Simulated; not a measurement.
# H_S (+1) in a 54-atom cell of MgS (F-43m), part 2 of 2

One charge state (+1) of a hydrogen on a lattice site in MgS (F-43m), run in a cell of 54 host atoms with 1 S taken out and 1 H put in.

Plane-wave PAW DFT, r2SCAN; relaxation and single points of a defect supercell at fixed charge in a uniform background.

So far: The starting structure; Relaxing the atoms, r2SCAN.

## Step 3: Levels and charges at this geometry

Level of this step: plane-wave PAW DFT, r2SCAN; single point of a charged defect supercell on the structure relaxed with r2SCAN; PAW set soft_1.

The relaxed structure is kept and the sampling changed to a 2×2×2 shifted mesh. This run also reports how far each state near the gap is spread.

The sampling is now a 2×2×2 shifted mesh.

qp1.point/input.yaml reads:

```yaml
crystal:
  checkpoint: "../qp1.relax.run"
  host: checkpoint
total_charge: 1
basis:
  ecutwfc: 500
  xc_grid: 2
hamiltonian:
  xc: r2scan
  pseudopotentials: { kind: paw, paw: { folder: soft_1 } }
kpoints:
  mp_grid: { grid: [2, 2, 2], shift: [0.5, 0.5, 0.5] }
scf:
  occupations: { method: fermi_dirac, width: 0.01 }
  max_iter: 60
output:
  forces: true
  eigenvalues: true
  charged_corrections:
    epsilon: 4.14
    static_epsilon: 6.73
    defect_position: [0.416667, 0.416667, 0.416667]
  eigenstates: { localisation: true }
  populations: true
  band_densities: [{ bands: [v1, v1] }, { bands: [c1, c1] }]
  write_density: true
  write_potential: true
  volumetric_format: npy
checkpoint:
  read: "../qp1.relax.run"
  write: "../qp1.point.run"
  compress: false
  write_wavefunctions: false
  write_every: 100000
```

On the command line:

```bash
> dft run input.yaml --threads 4 --pin off --max-ram 15073MiB --backend cpu --events-out ev --progress --plain --runs-dir out
```

Numbers of over 12 decimals in the logs are rounded to 6 here.

Log:

```text
[...]
crystal.checkpoint: the structure is that of <dir>, a `relax` run, at its step 4: its result, under r2scan at a charge of 1 e; 54 atoms read, 0 with a starting moment; crystal.structure_sha256 for this input is
[...]
Crystal: 54 atoms, lattice volume = 1226.153 Å³
Basis set: ecut = 500 eV, 30923 PW (Γ), exchange–correlation on 180×180×180 points (8 copies of the dense FFT grid, shifted against one another)
Bands: 267, of which v1, the nominal top of the filled ones, is band 213 counted from 1 (212 counted from 0)
Symmetry: 1 space group operations
[...]
k-points: 4 of 8 (time reversal used)
[...]
SCF iter   6: F=-75669.992243 eV  HF=-75669.992243 eV  |F-HF|=2.18e-9  |Δ(HF+E_count)|=   4.90e-8  Δρ=7.22e-7  dr2=8.37e-9  dr2_τ=8.82e-10  ethr=2.35e-11  ⟨swp⟩=19.2  Hψ=8718  notcnv=0
SCF 1 converged in 6 iterations: F = -75669.992243 eV  dr2 = 8.37e-9
[...]
SCF converged after 6 iterations
Free energy (F): -75669.992243 eV
[...]
Internal energy: -75669.992243 eV  (E = F + TS)
E sigma→0 (E₀):  -75669.992243 eV
Fermi energy:    4.812387 eV
[...]
--- Forces (eV/Å), atoms counted from 1 ---
  atom   1  Mg     0.00291889     0.00520323     0.00305708
  atom   2  S     -0.00795268    -0.00669101    -0.00335089
  [... 19 atoms left out ...]
  atom  22  S     -0.00086979    -0.00084583    -0.00382121
  [... 1 atom left out ...]
  atom  24  S      0.00192251    -0.01074119     0.00475731
  [... 1 atom left out ...]
  atom  26  S     -0.00223063    -0.00203238     0.00007863
  atom  27  Mg     0.00855084     0.00805209     0.00970218
  atom  28  H      0.00112882     0.00073028    -0.00108698
  atom  29  Mg    -0.00419671     0.00199902     0.00035801
  [... 3 atoms left out ...]
  atom  33  Mg    -0.00433003     0.00137394    -0.00379360
  [... 10 atoms left out ...]
  atom  44  S      0.00409984    -0.00099962    -0.01374080
  atom  45  Mg    -0.00234197    -0.00768720    -0.00186688
  atom  46  S     -0.00460779    -0.00596614    -0.00748934
  [... 8 atoms left out ...]
  max |Σ_I F_I| component: 1.24e-2 eV/Å
--- Charged-cell corrections in eV (Makov–Payne, q = +1.000 e, ε = 4.140 of the electrons, 6.730 with the ions) ---
[...]
E_corr1          = +0.469295  (monopole, q²α_M/2εL)
  F Makov-Payne    = n/a  (the rows are of the electrons' constant alone; dft place-levels tells what screens the charge)
[...]
--- Band table (eV) ---
[...]
[... further k-points left out ...]
--- Löwdin populations: 54 sites ---
  site symbol       q [e]
     0     Mg      8.5627
     1      S      7.3124
  [... 19 atoms left out ...]
    21      S      7.3098
  [... 1 atom left out ...]
    23      S      7.3095
  [... 1 atom left out ...]
    25      S      7.3097
    26     Mg      8.5680
    27      H      1.6565
    28     Mg      8.5682
  [... 3 atoms left out ...]
    32     Mg      8.5682
  [... 10 atoms left out ...]
    43      S      7.3095
    44     Mg      8.5681
    45      S      7.3096
  [... 8 atoms left out ...]
  spilling = 0.007090 (of n_electrons = 426.000000)
--- Band densities, each state counted as filled ---
  window                                       electrons  max residual (eV)  cut levels
  bands: [v1, v1]                               2.000000             1.7e-9           1
  bands: [c1, c1]                               2.000000             2.8e-4           0
```

Wall time 2.3 min (4 threads of Arm Neoverse V2, shared host); peak memory 7.1 GiB; 8.2 min of CPU time.

The column dr2 measures how far the density is from self-consistency, as an energy; F and HF (Harris–Foulkes) agree once it is small.

Under r2SCAN at a 2×2×2 shifted mesh the largest force component on this structure is 0.02 eV/Å.

States next to the filling edge at the first k-point, on the run's own zero (eigenstates.tsv). The participation number counts the atoms that a state is spread over, of 54; bands count from 0.

```
spin  band  energy (eV)  occupation  participation  largest share on  share
both   207        2.455        2.00           24.6               S48   0.08
both   208        2.463        2.00           28.5               S18   0.06
both   209        2.523        2.00           30.8               S14   0.06
both   210        2.523        2.00           30.9                S6   0.06
both   211        2.680        2.00           26.5               S20   0.06
both   212        2.680        2.00           26.5               S18   0.06
both   213        6.992        0.00           21.2               H28   0.13
both   214        7.365        0.00           45.8              Mg27   0.05
both   215        7.411        0.00           11.5               H28   0.20
both   216        7.413        0.00           11.5               H28   0.20
both   217        7.701        0.00           50.7              Mg25   0.03
```

Under r2SCAN at the first k-point of a 2×2×2 shifted mesh, the highest filled state is spread over 26 of 54 atoms, and the lowest empty one, 4.31 eV above it, is spread over 21 of 54 atoms.

Löwdin populations of the atoms near the centre, and their excess over far atoms of the same element, which can also hold differences between inequivalent host sites (the log counts sites from 0):

```
atom  distance from the centre (Å)  electrons  excess
 H28                          0.01      1.656       -
Mg27                          2.49      8.568   0.005
Mg45                          2.50      8.568   0.005
Mg33                          2.50      8.568   0.005
Mg29                          2.50      8.568   0.005
 S46                          3.97      7.310  -0.004
 S24                          3.97      7.309  -0.004
 S22                          3.97      7.310  -0.004
```

Smooth density of the highest filled band in the ac plane at fractional y = 0.417, through the centre, with atoms of S and H within 0.45 Å of it.

Ten steps, logarithmic in the rise over the least value, from '0' (0.00 × 1e-2 Å⁻³) to '9' (1.28 × 1e-2 Å⁻³), each cell a mean:
```
1235676542000013555420001133432100
1112344321111000122212221101111001
3321011012344210000124555320000023
5654210013566531100135787642100124
6776421013688854321025789864310024
5654543102578736753113577567642013
3455665311246548986311345589864201
1346765420122347886420124678875310
0123454431001124665420001356664310
2211122221000011233212221012332112
5542100110000000000124555310000134
7875310000000000000135788642000135
7897521000000000000024689863100025
4664432100000000000012466545320002
2467875310000000000001235688642100
1367886431000000000000124788764200
0135665431000000000000012456653200
3211233211221000000112210123321123
6542100012444210000123432100001245
8875310013566531100124565421001357
9997542013678744431014677554210257
8875775312478727764102466356531135
5668997530245538986411245467652113
3468998641012236876420123456653101
```
Columns run along a (12.0 Å), rows up along c (12.0 Å). Atoms in or near the plane, at fractional coordinates: S at (0.08, 0.08), S at (0.09, 0.42), S at (0.08, 0.75), S at (0.42, 0.09), H at (0.42, 0.42), S at (0.42, 0.75), S at (0.75, 0.09), S at (0.75, 0.42), S at (0.75, 0.75).

Smooth density of the lowest empty band in the ac plane at fractional y = 0.417, through the centre, with atoms of S and H within 0.45 Å of it.

Ten even steps from '0' (0.00 × 1e-2 Å⁻³) to '9' (2.64 × 1e-2 Å⁻³), each cell a mean:
```
0000000000011110000000000000122221
1000000000011111000000000000112322
1000000000001111000000000000011222
1000000000000111000000000000000111
1001100000001011000000000000000000
0001310000012101000000000000000000
0122320000001221100000000000000000
0011100011110011100000000000000000
0000000234443100000000000000000000
0000001357887531000000000000000000
0000001357999753210000000000000000
0000001245677653321100000000000000
0011001234555433332200011100000000
0001200134443343344421012001111111
1001210024554334567752002211011111
1001110013455444579974200121000111
0000000001245544568985310000000000
0000000000123333445665310000000000
0000000000000112223333100000000000
0000000000000000111110000000000000
0000000000012210000000012320000000
0000000000001112100000012121000000
0000000000000000100000001100000000
0000000000000000000000000000111100
```
Columns run along a (12.0 Å), rows up along c (12.0 Å). Atoms in or near the plane, at fractional coordinates: S at (0.08, 0.08), S at (0.09, 0.42), S at (0.08, 0.75), S at (0.42, 0.09), H at (0.42, 0.42), S at (0.42, 0.75), S at (0.75, 0.09), S at (0.75, 0.42), S at (0.75, 0.75).

Valence density in the ac plane at fractional y = 0.417, through the centre, with atoms of S and H within 0.45 Å of it. It is the smooth field of the valence electrons, not physical close to the nuclei.

Ten even steps from '0' (0.0 e/Å³) to '9' (1.1 e/Å³), each cell a mean:
```
0012221100110112221001101122210001
0000000000000000000000000000000000
1110000000111100000000111000000001
3442100000134421000001345320000002
6997410000258985200001489873100012
6955852000158648631001388468410002
3785884100126867952000248769731001
1357874210112578752100113677631000
0012222100110122221001101122211001
0000000000000000000000000000000000
1110000000000000000000111000000001
4542100000000000000001355320000002
6998510000002221000001489863100012
6854862000002694100001487378410002
3786884100001365200000258779621001
1257764210000011100000124677531000
0012222100100000000000111122211001
0000000000000000000000000000000000
1110000000111100000001111000000001
4542100000135531000001355320000012
7997410000259986210001489863100013
6845852000148638731001387378410002
3786984100126878952000258779621001
1357864210012467752100113677531000
```
Columns run along a (12.0 Å), rows up along c (12.0 Å). Atoms in or near the plane, at fractional coordinates: S at (0.08, 0.08), S at (0.09, 0.42), S at (0.08, 0.75), S at (0.42, 0.09), H at (0.42, 0.42), S at (0.42, 0.75), S at (0.75, 0.09), S at (0.75, 0.42), S at (0.75, 0.75).

From the caveats of place-levels on the r2SCAN run of this state at a 2×2×2 shifted mesh, each cut to its opening words:

- charge +1: it parts from the run at its places by a charge that spreads by about 1.9 Å along one vector (1.7 Å or more is wide), by its potential at epsilon 4.14, taken [...]
- charge +1: its alignment with the host at atomic sites is doubtful: the mean over the far sites moves by -0.1481 eV from their farther parts to their nearer, more than [...]

## Step 4: Results

```json
{
 "charge": "+1",
 "total moment": "none, the run has no spin polarisation",
 "energy gained in the first finished relaxation of this state as set up": "0.59 eV, from the randomly displaced start",
 "largest displacement from the ideal sites": "0.05 Å",
 "neighbours of H28": "Mg 2.49, Mg 2.50, Mg 2.50, Mg 2.50, S 3.97, S 3.97, S 3.97, S 3.97, S 3.97, S 3.98, S 3.98, S 3.98, S 3.98, S 3.98 Å",
 "move of H28 off its site": "0.01 Å",
 "highest filled state at the first k-point": "spread over 26 of 54 atoms",
 "lowest empty state at the first k-point": "4.31 eV above it, spread over 21 of 54 atoms"
}
```

What this shows: At charge +1 the cell relaxes by 0.59 eV from its start (a figure that depends in part on that start) in its first finished relaxation; after the last one (r2SCAN) atoms stand up to 0.05 Å from the ideal sites; at the first k-point the highest filled state is spread over 26 of 54 atoms and the lowest empty one lies 4.31 eV above it. place-levels (r2SCAN) holds charge +1 at 0 μB, and puts (+2/+1) at 0.00 eV (with band filling) and (+1/0) at 3.16 eV above the valence top, with a gap of 4.14 eV. The energy fell by 0.590 eV from the randomly displaced start; against the sites as typed, Mg29 ends farthest off, by 0.05 Å, once the mean shift is taken out. Against a neutral run at the same places, place-levels reads the difference in charge as wide (1.87 Å where it is widest against the cell, wide from 1.70 Å); the carrier so read can be that of either run. Keep in mind: r2SCAN makes the gap too small and tends to spread out bound carriers.

[Logs are printed without paths, hosts, clocks, repeated set-up lines and the standing remarks that a program may print on its own settings, such as how far it seeks lower states.]

[Hosts, paths, dates, database ids (printed as entryN), source tags and the programs' standing remarks are cut or masked in the printed files.]

[A defect's name tells the site on which it was built; relaxed atoms can leave that site.]

[For some hosts the program warned that the k-mesh of the response run may be too coarse for force constants and the static dielectric constant; such warnings are not shown here.]
